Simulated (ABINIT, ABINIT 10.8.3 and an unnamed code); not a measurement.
# Excitons of LiBr (P6_3mc): kernels and approximations

Wanted: excitons and ε₂ of LiBr (P6_3mc), with cost.

Method: LDA and many-body steps on it, plane waves, in ABINIT 10.8.3 and the unnamed code.

## (1) Starting point

It takes space group P6_3mc (No. 186, hexagonal). Conventional cell: a = 4.140 Å, b = 4.140 Å, c = 6.693 Å, α = 90.00°, β = 90.00°, γ = 120.00°. Li has 4 Br at 2.52 to 2.54 Å nearest. Nearest to Br lie 4 Li at 2.52 to 2.54 Å. Farther neighbours and most contacts between anions are not listed.

The cell and positions are those that the Materials Project relaxed with its own functionals (PBE, PBE+U or r2SCAN), kept fixed. This is not the form that LiBr usually takes at ambient conditions.

## (2) Empty states on the mesh, 3×3×2 mesh, 62 bands

This step: ABINIT 10.8.3; DFT, LDA, plane waves, norm-conserving pseudopotentials.

The sums over transitions need many empty states on a uniform mesh; this step solves for them.

run.abi

```
acell 3*1.0 Angstrom
rprim 
  4.139870978409 -0.000000000002 0.000000000000
  -2.069935489203 3.585233435693 0.000000000000
  0.000000000000 0.000000000000 6.693291490000
ntypat 2
znucl 3 35
natom 4
typat 1 1 2 2
xred 
  0.666666666667 0.333333333333 0.876875240000
  0.333333333333 0.666666666667 0.376875240000
  0.666666666667 0.333333333333 0.498122760000
  0.333333333333 0.666666666667 0.998122760000
pp_dirpath "pseudos"
pseudos "Li.upf, Br.upf"
ecut 33
ngkpt 3 3 2
nshiftk 1
shiftk 0 0 0
kptopt 1
chksymbreak 0
iscf -2
irdden 1
istwfk *1
nband 62
nbdbuf 4
tolwfr 1e-09
nstep 60
prtvol 0
indata_prefix "in"
outdata_prefix "out"
tmpdata_prefix "tmp"
```

The run is started by

```console
OMP_NUM_THREADS=1 mpirun -n 4 abinit run.abi > log
```

Numbers of over 12 decimals in the logs are rounded to 6 here.

Log:

```text
.Version 10.8.3 of ABINIT. v10.8.2 released Aug 2026.

 Symmetries : space group P6_3 m c (#186); Bravais hP (primitive hexag.)
[... echo of the input left out ...]
== DATASET  1 ==================================================================
-   mpi_nproc: 4, omp_nthreads: 1 (-1 if OMP is not activated)

--- !DatasetInfo
iteration_state: {dtset: 1, }
dimensions: {natom: 4, nkpt: 6, mband: 62, nsppol: 1, nspinor: 1, nspden: 1, mpw: 6102, }
cutoff_energies: {ecut:  33.0, pawecutdg:  -1.0, }
[...]
0.96699    0.96699    0.97966    0.98501    0.99281    0.99281    1.05559    1.05559
   1.08132    1.08884    1.14501    1.15175    1.15366    1.15366    1.18253    1.18253
   1.25033    1.25033    1.28244    1.28244    1.30776    1.32530
 prteigrs : prtvol=0 or 1, do not print more k-points.

== END DATASET(S) ==============================================================
================================================================================

 -outvars: echo values of variables after computation  --------
            nband          62
             nkpt           6
          spgroup         186
 [... the other variables as echoed above ...]

 Calculation completed.
```

Run time: 58 s. Hardware: 4 MPI ranks of AMD EPYC 7571, shared host; peak memory 0.35 GiB; 3.9 min of CPU time.

This step gave:

- gap: 4.634 eV
- k of the valence top: 0, 0, 0
- k of the conduction bottom: 0, 0, 0
- least direct gap: 4.634 eV
- k points computed: 6
- lowest point of the top converged band, above the valence top: 32.31 eV

On this mesh the gap is 4.634 eV.

The density comes from a self-consistent run that is not shown.

## (3) Screening, 3×3×2 mesh, 58 bands, screening to 98 eV

The RPA dielectric matrix is built and inverted for each q.

This step: RPA screening on LDA, plane waves, norm-conserving pseudopotentials.

run.abi: that of step 2 with these lines changed.

```diff
@@ -22,10 +22,11 @@
 chksymbreak 0
-iscf -2
-irdden 1
 istwfk *1
-nband 62
-nbdbuf 4
-tolwfr 1e-09
-nstep 60
-prtvol 0
+occopt 1
+irdwfk 1
+optdriver 3
+nband 58
+ecuteps 3.6
+inclvkb 2
+awtr 1
+symchi 1
 indata_prefix "in"
```

Log:

```text
.Version 10.8.3 of ABINIT. v10.8.2 released Aug 2026.

 Symmetries : space group P6_3 m c (#186); Bravais hP (primitive hexag.)
[... echo of the input left out ...]
== DATASET  1 ==================================================================
-   mpi_nproc: 4, omp_nthreads: 1 (-1 if OMP is not activated)

--- !DatasetInfo
iteration_state: {dtset: 1, }
dimensions: {natom: 4, nkpt: 6, mband: 58, nsppol: 1, nspinor: 1, nspden: 1, mpw: 6102, }
cutoff_energies: {ecut:  33.0, pawecutdg:  -1.0, }
[...]
--------------------------------------------------------------------------------
[... chi0 elements left out ...]
 For q-point:  0.000010 0.000020 0.000030
  dielectric constant =   2.8113
  dielectric constant without local fields =   3.3626

  Average fulfillment of the sum rule on Im[epsilon] for q-point    1 :     62.45  [%]
[... wings left out ...]
  q-point number  2        q = ( 0.333333, 0.000000, 0.000000) [r.l.u.]
--------------------------------------------------------------------------------
[... chi0 elements left out ...]
  Average fulfillment of the sum rule on Im[epsilon] for q-point    2 :     70.27  [%]

 [... 4 further q-points ...]
```

It took 31 s on 4 MPI ranks; peak memory 0.77 GiB.

Numbers from this step:

* ε∞ with local fields, on this mesh, along the program's q direction: 2.811
* the same without local fields: 3.363
* plasma frequency: 16.66 eV
* plane waves in the screening matrix: 233

Local fields lower ε∞ by 16 %. On a Γ-centred mesh this coarse the value itself is usually too large, while a short band sum pulls it down.

## (4) Self-energy, 3×3×2 mesh, 58 bands, screening to 98 eV

The self-energy is evaluated for the states that the input lists, and the levels follow from it, in one-shot runs by the linearised quasiparticle equation.

This step: G0W0 on LDA, plane waves, norm-conserving pseudopotentials.

run.abi: that of step 3 with these lines changed.

```diff
@@ -25,8 +25,15 @@
 irdwfk 1
-optdriver 3
+optdriver 4
 nband 58
+gwcalctyp 0
+ecutsigx 33
+symsigma 1
+nkptgw 1
+kptgw 
+  0.0000000000 0.0000000000 0.0000000000
+bdgw 
+  8 12
 ecuteps 3.6
-inclvkb 2
-awtr 1
-symchi 1
+irdscr 1
+ppmodel 1
 indata_prefix "in"
```

Log:

```text
.Version 10.8.3 of ABINIT. v10.8.2 released Aug 2026.

 Symmetries : space group P6_3 m c (#186); Bravais hP (primitive hexag.)
[... echo of the input left out ...]
== DATASET  1 ==================================================================
-   mpi_nproc: 4, omp_nthreads: 1 (-1 if OMP is not activated)

--- !DatasetInfo
iteration_state: {dtset: 1, }
dimensions: {natom: 4, nkpt: 6, mband: 58, nsppol: 1, nspinor: 1, nspden: 1, mpw: 6102, }
cutoff_energies: {ecut:  33.0, pawecutdg:  -1.0, }
[...]
10  -1.047 -12.934 -16.521   2.239   0.816  -0.225 -14.034  -1.100  -2.148
       11   3.587  -7.533  -3.325  -2.720   0.854  -0.171  -6.262   1.270   4.857
       12   5.619  -8.015  -3.455  -2.801   0.849  -0.178  -6.522   1.493   7.112

== END DATASET(S) ==============================================================
================================================================================

 -outvars: echo values of variables after computation  --------
           etotal      0.0000000000E+00
            nband          58
             nkpt           6
          spgroup         186
 [... the other variables as echoed above ...]

 Calculation completed.
```

It took 9.6 s on 4 MPI ranks; peak memory 0.66 GiB; 37 s of CPU time.

This step gave:

```
G0W0 gap on the points computed              : 7.005 eV
starting gap on the mesh                     : 4.634 eV
k of the valence top                         : 0, 0, 0
k of the conduction bottom                   : 0, 0, 0
least direct G0W0 gap on the computed points : 7.005 eV
```

The gap on the mesh goes from 4.63 eV to 7.01 eV, a correction of +2.37 eV.

The gap opens by 2.371 eV; the next steps shift the empty bands rigidly by 2.371 eV.

## (5) Excitons

Optical absorption needs the electron-hole interaction, solved here in a basis of vertical transitions on the mesh.

This step: Bethe-Salpeter equation on LDA with a scissors shift, plane waves, norm-conserving pseudopotentials.

run.abi: that of step 4 with these lines changed.

```diff
@@ -25,15 +25,17 @@
 irdwfk 1
-optdriver 4
-nband 58
-gwcalctyp 0
-ecutsigx 33
-symsigma 1
-nkptgw 1
-kptgw 
-  0.0000000000 0.0000000000 0.0000000000
-bdgw 
-  8 12
+optdriver 99
+bs_calctype 1
+mbpt_sciss 2.371 eV
+bs_loband 5
+nband 18
+bs_exchange_term 1
+bs_coulomb_term 11
+bs_coupling 0
+bs_algorithm 1
+bs_freq_mesh 0 13 0.1 eV
+zcut 0.15 eV
 ecuteps 3.6
+ecutwfn 16.5
+inclvkb 2
 irdscr 1
-ppmodel 1
 indata_prefix "in"
```

Log:

```text
.Version 10.8.3 of ABINIT. v10.8.2 released Aug 2026.

 Symmetries : space group P6_3 m c (#186); Bravais hP (primitive hexag.)
[... echo of the input left out ...]
== DATASET  1 ==================================================================
-   mpi_nproc: 4, omp_nthreads: 1 (-1 if OMP is not activated)

--- !DatasetInfo
iteration_state: {dtset: 1, }
dimensions: {natom: 4, nkpt: 6, mband: 18, nsppol: 1, nspinor: 1, nspden: 1, mpw: 2178, }
cutoff_energies: {ecut:  16.5, pawecutdg:  -1.0, }
electrons: {nelect:   2.00000000E+01, charge:   0.00000000E+00, occopt:   1.00000000E+00, tsmear:   1.00000000E-02, }

 Exciton: Calculation of dielectric properties by solving the Bethe-Salpeter equation
 in frequency domain and reciprocal space on a transitions basis set.
 Based on a program developed by L. Reining, V. Olevano, F. Sottile,
 S. Albrecht, and G. Onida. Incorporated in ABINIT by M. Giantomassi.

.Using double precision arithmetic ; gwpc =  8

[... cell and pseudopotentials left out ...]
--------------------------------------------------------------------------------

 ==== K-mesh for the wavefunctions ====
 Number of points in the irreducible wedge :     6
[... list of points left out ...]
 Together with 12 symmetry operations and time-reversal symmetry
 yields    18 points in the full Brillouin Zone.

 ==== Q-mesh for the screening function ====
 Number of points in the irreducible wedge :     6
[... list of points left out ...]
 Together with 12 symmetry operations and time-reversal symmetry
 yields    18 points in the full Brillouin Zone.

 vcoul_init : cutoff-mode = AUXILIARY_FUNCTION
 q-points for optical limit:   1
     1)      0.000010    0.000020    0.000030
 setmesh: FFT mesh size selected  =    20x   20x   36
          total number of points  =        14400

 ==== Fundamental parameters for the solution of the Bethe-Salpeter equation: ====
 Algorithm: Direct diagonalization.
 Dimension of the v, W matrices,  npweps  = 233
 Cutoff for the wavefunctions,    npwwfn  = 2165
 Number of k-points in the IBZ,   nkibz   = 6
 Highest empty band included,     nband   = 18
 === Spin UP ===
 Number of resonant transitions          864
 Lowest occupied state                   5
 Highest occupied state                  10
 Lowest unoccupied state                 11
 Highest unoccupied state                18
 Minimum frequency [eV]           Emin    =   0.00
 Maximum frequency [eV]           Emax    =  13.00
 Frequency step [eV]              dE      =   0.10
 Lorentzian broadening [eV]       eta     =   0.15
 RPA L0 with KS energies and KS wavefunctions
 Scissors operator energy [eV] =          2.37
 Local fields effects (v term) included
 Excitonic effects (W term) included
 Full W_GG' included
 W is read from an external SCR file
 Resonant-only calculation (Hermitian case)

 Calculating epsilon_Macro(q-->0,w), along the following directions:
 q = (  1.078292  0.000000  0.000000) [r.l.u.]
 q = (  0.000000  1.078292  0.000000) [r.l.u.]
 q = (  0.000000  0.000000  2.013069) [r.l.u.]
 q = (  1.245105 -0.622552  0.000000) [r.l.u.]
 q = ( -0.000000  1.078292  0.000000) [r.l.u.]
 q = (  0.000000  0.000000  2.013069) [r.l.u.]
 Number of electrons calculated from density =   19.9899; Expected =   20.0000
 average of density, n =  0.029817
 r_s =    2.0005
 omega_plasma =   16.6568 [eV]

. Writing resonant excitonic Hamiltonian on file out_BSR; file size=   0.01 [Gb].
 Direct diagonalization of the resonant excitonic Hamiltonian, Matrix size= 864
. Using LAPACK sequential version.
 Excitonic eigenvalues in eV up to n=   32
   5.84201   5.85943   5.85958   6.18645   6.18659   7.18585   7.18681   7.20645
   7.20739   7.39060   7.50165   7.50302   7.50396   7.51479   7.51650   7.56936
   7.61000   7.65366   7.65443   7.67811   7.67868   7.73022   7.73030   7.77815
   7.77831   7.83566   7.83892   7.86924   7.86943   7.91424   7.93184   7.93193

 First excitonic eigenvalue=    5.84 [eV]
 Last  excitonic eigenvalue=   15.74 [eV]

 GW  direct gap       7.00  0.00 [eV]
 EXC direct gap       5.84  0.00 [eV]
 EXC binding energy   1.16  0.00 [eV]

 Excitonic eigenvalues up to the GW energy gap [eV]
  1 (  5.84  0.00)
  2 (  5.86  0.00)
  3 (  5.86  0.00)
  4 (  6.19  0.00)
  5 (  6.19  0.00)

 Macroscopic dielectric function:
 omega [eV] <KS_RPA_nlf>  <GW_RPA_nlf>  <BSE>
   0.0000   3.0358   0.0000   2.5571   0.0000   2.9554   0.0000
   0.1000   3.0362   0.0011   2.5573   0.0005   2.9558   0.0010
   0.2000   3.0373   0.0022   2.5578   0.0009   2.9567   0.0020
   0.3000   3.0391   0.0034   2.5585   0.0014   2.9584   0.0030
   0.4000   3.0418   0.0045   2.5596   0.0019   2.9607   0.0039
   0.5000   3.0451   0.0057   2.5610   0.0023   2.9636   0.0050
   0.6000   3.0493   0.0068   2.5627   0.0028   2.9673   0.0060
   0.7000   3.0542   0.0080   2.5648   0.0033   2.9716   0.0070
   0.8000   3.0599   0.0092   2.5671   0.0038   2.9766   0.0080
   0.9000   3.0665   0.0105   2.5698   0.0043   2.9823   0.0091

 Writing KS-RPA macroscopic dielectric function without local fields to file: out_RPA_NLF_MDF
 Writing GW-RPA macroscopic dielectric function without local fields to file: out_GW_NLF_MDF
 Writing EXC Macroscopic dielectric function to file: out_EXC_MDF

== END DATASET(S) ==============================================================
================================================================================

 -outvars: echo values of variables after computation  --------
           etotal      0.0000000000E+00
            nband          18
             nkpt           6
          spgroup         186
 [... the other variables as echoed above ...]

 Calculation completed.
```

It took 76 s on 4 MPI ranks; peak memory 0.42 GiB.

This step gave:

* direct gap of the transition levels: 7.005 eV
* transitions in the window: 864
* first strong exciton (over a fiftieth of the strongest listed): 5.842 eV
* lowest state: 5.842 eV
* binding of the lowest state below the direct gap: 1.163 eV
* Coulomb term of one mesh cell: 1.198 eV

The binding is 0.97 times the screened Coulomb term of one mesh cell (1.20 eV), so it is not shown settled.

The lowest state lies at 5.842 eV, 1.163 eV under the direct gap.

Lines within 3 meV are set at the lowest of them, and the highest group, which the list may cut short, is left out. Lines of the exciton spectrum (strongest = 100):

| position (eV) | lines merged | oscillator strength, relative |
| --- | --- | --- |
| 5.842 | 1 | 26 |
| 5.859 | 2 | 62 |
| 6.186 | 2 | 0.0 |
| 7.186 | 2 | 100 |
| 7.207 | 2 | 0.1 |
| 7.391 | 1 | 49 |
| 7.502 | 3 | 1.1 |
| 7.515 | 2 | 0.0 |

The ε₂ has structure finer than the step of the table below, so its rows give means over 0.5 eV, whole bins alone (the curve runs from 0 to 13 eV). Peaks (eV: height): BSE 5.90: 6.98, 7.20: 10.4, 9.30: 4.46, 10.40: 5.32; no electron-hole interaction 7.00: 2.51, 9.20: 9.18, 11.40: 8.28; Kohn-Sham, no shift 4.70: 2.48, 6.90: 9.21, 9.10: 8.35, 10.60: 4.35.

Mean over the three Cartesian directions of q; broadening 0.15 eV; transition window only. Limits: finite bands, cutoff and mesh; no spin-orbit coupling; coarse k mesh; exciton not shown settled in the k mesh. The ε₂ by photon energy; means over each step:

| photon energy (eV) | BSE | no electron-hole interaction | Kohn-Sham, no shift |
| --- | --- | --- | --- |
| 0.5 | 0.00497 | 0.00234 | 0.00568 |
| 1.0 | 0.0102 | 0.00477 | 0.0118 |
| 1.5 | 0.0162 | 0.00736 | 0.0188 |
| 2.0 | 0.0233 | 0.0102 | 0.0276 |
| 2.5 | 0.0324 | 0.0135 | 0.0397 |
| 3.0 | 0.0448 | 0.0174 | 0.0585 |
| 3.5 | 0.0632 | 0.0222 | 0.0954 |
| 4.0 | 0.0940 | 0.0284 | 0.219 |
| 4.5 | 0.156 | 0.0369 | 1.39 |
| 5.0 | 0.336 | 0.0495 | 0.812 |
| 5.5 | 1.86 | 0.0706 | 0.428 |
| 6.0 | 4.15 | 0.117 | 1.46 |
| 6.5 | 1.14 | 0.325 | 4.34 |
| 7.0 | 5.19 | 1.65 | 7.06 |
| 7.5 | 6.08 | 0.527 | 4.52 |
| 8.0 | 3.63 | 0.510 | 3.92 |
| 8.5 | 2.90 | 2.02 | 2.57 |
| 9.0 | 3.97 | 5.77 | 7.21 |
| 9.5 | 3.11 | 6.05 | 4.64 |
| 10.0 | 4.28 | 4.54 | 2.43 |
| 10.5 | 4.48 | 3.32 | 3.19 |
| 11.0 | 1.99 | 3.47 | 2.17 |
| 11.5 | 1.65 | 7.44 | 1.74 |
| 12.0 | 1.92 | 3.68 | 1.05 |
| 12.5 | 1.32 | 2.26 | 0.583 |

## (6) Triplet (no exchange term)

run.abi: that of step 5 with these lines changed.

```diff
@@ -29,4 +29,4 @@
 bs_loband 5
-nband 18
-bs_exchange_term 1
+nband 13
+bs_exchange_term 0
 bs_coulomb_term 11
@@ -34,3 +34,3 @@
 bs_algorithm 1
-bs_freq_mesh 0 13 0.1 eV
+bs_freq_mesh 0 11 0.1 eV
 zcut 0.15 eV
```

Log:

```text
.Version 10.8.3 of ABINIT. v10.8.2 released Aug 2026.

 Symmetries : space group P6_3 m c (#186); Bravais hP (primitive hexag.)
[... echo of the input left out ...]
== DATASET  1 ==================================================================
-   mpi_nproc: 4, omp_nthreads: 1 (-1 if OMP is not activated)

--- !DatasetInfo
iteration_state: {dtset: 1, }
dimensions: {natom: 4, nkpt: 6, mband: 13, nsppol: 1, nspinor: 1, nspden: 1, mpw: 2178, }
cutoff_energies: {ecut:  16.5, pawecutdg:  -1.0, }
electrons: {nelect:   2.00000000E+01, charge:   0.00000000E+00, occopt:   1.00000000E+00, tsmear:   1.00000000E-02, }

 Exciton: Calculation of dielectric properties by solving the Bethe-Salpeter equation
 in frequency domain and reciprocal space on a transitions basis set.
 Based on a program developed by L. Reining, V. Olevano, F. Sottile,
 S. Albrecht, and G. Onida. Incorporated in ABINIT by M. Giantomassi.

.Using double precision arithmetic ; gwpc =  8

[... cell and pseudopotentials left out ...]
--------------------------------------------------------------------------------

 ==== K-mesh for the wavefunctions ====
 Number of points in the irreducible wedge :     6
[... list of points left out ...]
 Together with 12 symmetry operations and time-reversal symmetry
 yields    18 points in the full Brillouin Zone.

 ==== Q-mesh for the screening function ====
 Number of points in the irreducible wedge :     6
[... list of points left out ...]
 Together with 12 symmetry operations and time-reversal symmetry
 yields    18 points in the full Brillouin Zone.

 vcoul_init : cutoff-mode = AUXILIARY_FUNCTION
 q-points for optical limit:   1
     1)      0.000010    0.000020    0.000030
 setmesh: FFT mesh size selected  =    20x   20x   36
[...]
Number of electrons calculated from density =   19.9899; Expected =   20.0000
 average of density, n =  0.029817
 r_s =    2.0005
 omega_plasma =   16.6568 [eV]

. Writing resonant excitonic Hamiltonian on file out_BSR; file size=   0.00 [Gb].
 Direct diagonalization of the resonant excitonic Hamiltonian, Matrix size= 324
. Using LAPACK sequential version.
 Excitonic eigenvalues in eV up to n=   32
   5.80727   5.82031   5.82103   6.13089   6.13172   7.12063   7.12427   7.15298
   7.15732   7.31080   7.31174   7.50969   7.51129   7.52015   7.52196   7.53148
   7.60181   7.62935   7.64228   7.64649   7.64808   7.74500   7.74785   7.75866
   7.76608   7.84733   7.88923   7.89184   7.89547   7.91121   7.91909   7.92356

 First excitonic eigenvalue=    5.81 [eV]
 Last  excitonic eigenvalue=   12.01 [eV]

 GW  direct gap       7.00  0.00 [eV]
 EXC direct gap       5.81  0.00 [eV]
 EXC binding energy   1.20  0.00 [eV]

 Excitonic eigenvalues up to the GW energy gap [eV]
  1 (  5.81  0.00)
  2 (  5.82  0.00)
  3 (  5.82  0.00)
  4 (  6.13  0.00)
  5 (  6.13  0.00)

 Macroscopic dielectric function:
 omega [eV] <KS_RPA_nlf>  <GW_RPA_nlf>  <BSE>
   0.0000   2.3965   0.0000   2.0413   0.0000   2.3576   0.0000
   0.1000   2.3968   0.0009   2.0414   0.0004   2.3579   0.0008
   0.2000   2.3978   0.0018   2.0418   0.0007   2.3587   0.0016
[...]
0.8000   2.4165   0.0076   2.0491   0.0029   2.3754   0.0068
   0.9000   2.4219   0.0086   2.0511   0.0033   2.3802   0.0077

 Writing KS-RPA macroscopic dielectric function without local fields to file: out_RPA_NLF_MDF
 Writing GW-RPA macroscopic dielectric function without local fields to file: out_GW_NLF_MDF
 Writing EXC Macroscopic dielectric function to file: out_EXC_MDF

== END DATASET(S) ==============================================================
================================================================================

 -outvars: echo values of variables after computation  --------
           etotal      0.0000000000E+00
            nband          13
             nkpt           6
          spgroup         186
 [... the other variables as echoed above ...]

 Calculation completed.
```

The job ended after 17 s (4 MPI ranks; peak memory 0.38 GiB).

The lowest triplet lies at 5.807 eV; without spin-orbit coupling triplets are dark, so no spectrum is read.

(Continued in part 2 of 3.)

[Paths, hosts, dates, memory and timing lines, banners, echoed tables and standing remarks are left out of the program output.]

[Logs are printed without paths, hosts, clocks, repeated set-up lines and the standing remarks that a program may print on its own settings, such as how far it seeks lower states.]

[Runs of the session that timed out or met a known fault of the program may be left out.]

[Hosts, paths, dates, database ids (printed as entryN), source tags and the programs' standing remarks are cut or masked in the printed files.]

[G0W0 gaps are taken among the corrected bands and points alone; a level outside them can change the order at an edge.]

[Where the unnamed code stands beside ABINIT at settings called matched, ABINIT's density can come from a denser mesh and the files from another edition; pairs whose starting gaps differed by over 0.03 eV were left out, so agreement reads better than it is.]
